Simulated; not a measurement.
**ThTi2O6 (C2/m) (108 atoms), the last frame of 150 fs of DFT dynamics near 293 K**

The starting structure: ThTi2O6, space group C2/m, structure from the Crystallography Open Database, 1 x 3 x 2 conventional cells; every coordinate displaced by a Gaussian of 0.01 Å.

Geometry: the last frame of 150 fs of DFT dynamics near 293 K. Computed with an electronic-structure code: Kohn-Sham DFT, PBE, PAW (set soft_2), plane waves; cutoff 420 eV, Γ point, gaussian smearing of 0.05 eV.

Cell vectors (Å):

```
9.822 0.000 0.000
0.000 11.472 0.000
-6.788 0.000 12.327
```

Positions (Å):

```
1 Th -6.773 11.449 12.314
2 Th -1.936 1.947 12.262
3 Ti 6.742 11.447 2.424
4 Ti -0.296 11.415 3.747
5 Ti 1.790 1.949 2.497
6 Ti 4.577 1.915 3.699
7 O 6.429 1.884 2.479
8 O -0.007 1.898 3.658
9 O 1.484 11.441 2.513
10 O 4.843 0.010 3.696
11 O 8.580 11.421 1.965
12 O -2.145 11.231 4.260
13 O 3.695 1.907 1.937
14 O 2.836 1.813 4.312
15 O 6.003 0.090 0.651
16 O 0.410 11.439 5.519
17 O 1.303 1.842 0.639
18 O 5.296 1.963 5.545
19 Th 6.413 0.040 6.143
20 Th 1.629 1.847 6.187
21 Ti 3.341 11.453 8.674
22 Ti -3.720 11.471 9.883
23 Ti -1.582 1.902 8.612
24 Ti 1.189 1.943 9.881
25 O 2.939 1.902 8.611
26 O -3.379 1.974 9.911
27 O -2.014 0.014 8.672
28 O 1.728 11.440 9.995
29 O 5.135 0.061 8.159
30 O -5.524 11.467 10.450
31 O 0.239 1.928 8.136
32 O -0.571 1.784 10.492
33 O 2.724 0.061 6.776
34 O -2.981 0.041 11.621
35 O -2.229 1.957 6.843
36 O 1.930 1.840 11.689
37 Th -6.711 3.855 12.294
38 Th 4.777 5.765 0.060
39 Ti 6.740 3.832 2.386
40 Ti -0.409 3.808 3.710
41 Ti 1.809 5.751 2.486
42 Ti 4.544 5.754 3.817
43 O 6.361 5.758 2.489
44 O 0.028 5.700 3.877
45 O 1.461 3.863 2.408
46 O 4.969 3.890 3.763
47 O 8.481 3.843 1.844
48 O -2.145 3.797 4.203
49 O 3.684 5.908 2.011
50 O 2.736 5.765 4.342
51 O 5.905 3.858 0.627
52 O 0.382 3.716 5.433
53 O 1.291 5.709 0.650
54 O 5.262 5.851 5.645
55 Th 6.344 3.871 6.087
56 Th 1.407 5.659 6.176
57 Ti 3.357 3.849 8.597
58 Ti -3.761 3.849 9.932
59 Ti -1.534 5.698 8.695
60 Ti 1.194 5.740 9.922
61 O 3.000 5.732 8.830
62 O -3.344 5.780 9.896
63 O -1.924 3.810 8.740
64 O 1.501 3.781 9.899
65 O 5.152 3.938 8.095
66 O -5.655 3.862 10.423
67 O 0.248 5.665 8.129
68 O -0.631 5.793 10.456
69 O 2.745 3.837 6.782
70 O -3.265 3.801 11.740
71 O -2.240 5.712 6.880
72 O 1.965 5.698 11.770
73 Th -6.729 7.645 12.306
74 Th -1.822 9.570 12.266
75 Ti 6.763 7.578 2.426
76 Ti -0.313 7.728 3.752
77 Ti 1.885 9.578 2.374
78 Ti 4.715 9.559 3.645
79 O 6.396 9.567 2.388
80 O 0.114 9.521 3.635
81 O 1.422 7.661 2.420
82 O 4.975 7.699 3.742
83 O 8.538 7.625 1.979
84 O -2.164 7.739 4.305
85 O 3.661 9.634 1.779
86 O 2.776 9.425 4.154
87 O 6.038 7.547 0.665
88 O 0.361 7.652 5.554
89 O 1.036 9.511 0.712
90 O 5.306 9.642 5.493
91 Th -3.336 7.683 6.145
92 Th 1.656 9.479 6.187
93 Ti 3.335 7.611 8.698
94 Ti -3.684 7.663 9.834
95 Ti -1.567 9.593 8.585
96 Ti 1.233 9.598 9.899
97 O 2.920 9.520 8.542
98 O -3.374 9.595 9.854
99 O -1.873 7.733 8.647
100 O 1.562 7.608 9.896
101 O 5.148 7.709 8.112
102 O -5.478 7.495 10.447
103 O 0.301 9.703 8.054
104 O -0.626 9.707 10.405
105 O 2.680 7.494 6.846
106 O -3.197 7.802 11.720
107 O -2.276 9.624 6.797
108 O 1.844 9.466 11.687
```

Predict the forces and charges.

Columns: atom, q, fx, fy, fz (forces in eV/Å, q the Löwdin charge in e).

```
1 1.11 -0.573 0.513 0.632
2 1.09 -0.455 -0.464 0.481
3 1.34 1.181 0.566 -0.976
4 1.35 -0.819 0.139 0.648
5 1.35 0.883 -0.719 -1.797
6 1.34 -0.196 -0.465 0.117
7 -0.68 -0.879 0.950 0.829
8 -0.68 1.137 -0.264 -0.850
9 -0.67 -0.816 0.652 0.393
10 -0.65 1.579 0.326 -0.534
11 -0.59 -0.612 0.146 -0.152
12 -0.60 0.440 0.659 -0.334
13 -0.59 -0.838 0.387 1.128
14 -0.55 -0.203 0.487 -1.221
15 -0.53 0.696 -0.666 0.956
16 -0.56 -0.177 -0.270 -0.784
17 -0.55 -0.296 0.331 1.191
18 -0.53 -0.469 -0.232 -0.919
19 1.12 -0.006 0.084 0.416
20 1.10 -1.186 0.679 0.567
21 1.35 0.728 0.569 -1.075
22 1.33 -0.124 0.122 0.674
23 1.34 0.655 0.143 -0.562
24 1.34 -0.336 -0.438 1.277
25 -0.68 -0.553 0.143 0.529
26 -0.67 0.822 -0.104 -0.690
27 -0.66 -0.459 0.406 0.132
28 -0.65 0.215 -0.271 -1.011
29 -0.59 -0.276 -0.121 -0.472
30 -0.57 0.294 -0.209 -0.609
31 -0.60 -0.230 -0.187 -0.065
32 -0.57 0.187 0.247 -1.066
33 -0.52 0.749 -1.389 1.235
34 -0.52 -0.566 -0.559 -0.386
35 -0.55 0.047 0.105 0.484
36 -0.55 -0.067 0.895 -0.475
37 1.09 -0.216 -1.407 1.399
38 1.13 -0.534 0.318 -0.718
39 1.34 0.087 -0.410 -0.743
40 1.32 0.802 0.186 0.821
41 1.34 0.629 0.824 -0.690
42 1.35 -0.650 0.544 0.530
43 -0.66 -0.586 -0.821 0.720
44 -0.69 0.836 0.430 -1.428
45 -0.67 -0.815 -0.764 0.882
46 -0.68 0.595 -0.132 -0.319
47 -0.57 0.046 0.075 0.443
48 -0.55 -0.502 0.121 0.028
49 -0.57 -0.861 -0.408 0.840
50 -0.57 0.903 -0.201 -1.059
51 -0.53 0.697 0.304 1.016
52 -0.54 -0.113 -0.101 0.036
53 -0.53 0.044 0.370 0.619
54 -0.52 -0.659 -0.625 -1.495
55 1.13 0.363 0.068 0.958
56 1.11 -0.183 0.306 -0.633
57 1.34 0.496 -0.278 -0.761
58 1.34 -0.489 -0.350 0.385
59 1.34 -0.273 -0.066 -1.240
60 1.35 -0.423 -0.221 1.186
61 -0.65 -1.067 -0.532 -0.175
62 -0.67 1.164 -0.373 -0.269
63 -0.67 -0.677 0.519 0.729
64 -0.65 0.712 0.759 -0.414
65 -0.58 -0.306 -0.273 0.548
66 -0.55 1.625 -0.249 -1.542
67 -0.57 -0.058 0.023 0.746
68 -0.60 0.355 -0.031 0.012
69 -0.55 -0.049 0.248 0.825
70 -0.53 0.153 0.898 -0.514
71 -0.57 0.334 0.079 0.640
72 -0.53 -0.930 0.349 -1.408
73 1.11 -0.267 -0.914 0.936
74 1.10 -0.210 0.293 0.621
75 1.33 0.372 0.549 -0.406
76 1.35 -0.544 -0.782 0.620
77 1.34 1.124 -0.073 0.700
78 1.34 -2.152 0.022 1.021
79 -0.67 -1.278 -0.399 0.558
80 -0.63 0.273 0.364 0.033
81 -0.67 -0.836 -1.073 0.723
82 -0.66 0.971 -0.780 -0.535
83 -0.58 0.148 -0.220 -0.151
84 -0.57 1.070 -0.131 -1.236
85 -0.58 -0.288 -0.070 1.030
86 -0.62 0.973 0.213 -0.025
87 -0.54 0.109 0.580 0.196
88 -0.54 -0.298 0.390 -0.552
89 -0.50 0.539 0.644 -0.357
90 -0.53 -0.549 -0.478 -0.880
91 1.10 -0.478 0.314 1.103
92 1.16 0.089 0.449 -0.297
93 1.34 0.960 -0.183 -1.460
94 1.33 -0.702 0.401 1.101
95 1.34 1.178 0.318 -0.821
96 1.34 -1.330 0.028 0.309
97 -0.67 -0.474 0.307 0.897
98 -0.66 0.878 -0.218 -0.649
99 -0.68 -0.892 -0.877 0.491
100 -0.67 0.724 0.418 -0.523
101 -0.59 -0.204 0.044 0.358
102 -0.56 -0.347 0.515 -0.888
103 -0.61 -0.863 -0.383 0.668
104 -0.57 1.121 -0.297 -1.109
105 -0.55 0.117 0.222 1.010
106 -0.56 0.694 -0.912 -0.688
107 -0.52 0.671 -0.045 1.112
108 -0.54 -0.226 0.392 -0.577
```

Only the Γ point is sampled, in a cell whose shortest periodic width is 9 Å. The Löwdin charges lack the electrons that the projection spills, 0.025 e an atom on average.

The r.m.s. force component is 0.680 eV/Å; the longest force, 2.38 eV/Å, acts on Ti78.

The run (SCF and DOS, PBE, ThTi2O6, 108 atoms, k-mesh 1×1×1, cutoff 420 eV) took 51 s on 4 threads of Arm Neoverse V1, shared host.

[Logs are printed without paths, hosts, clocks, repeated set-up lines and the standing remarks that a program may print on its own settings, such as how far it seeks lower states.]

[Hosts, paths, dates, database ids (printed as entryN), source tags and the programs' standing remarks are cut or masked in the printed files.]
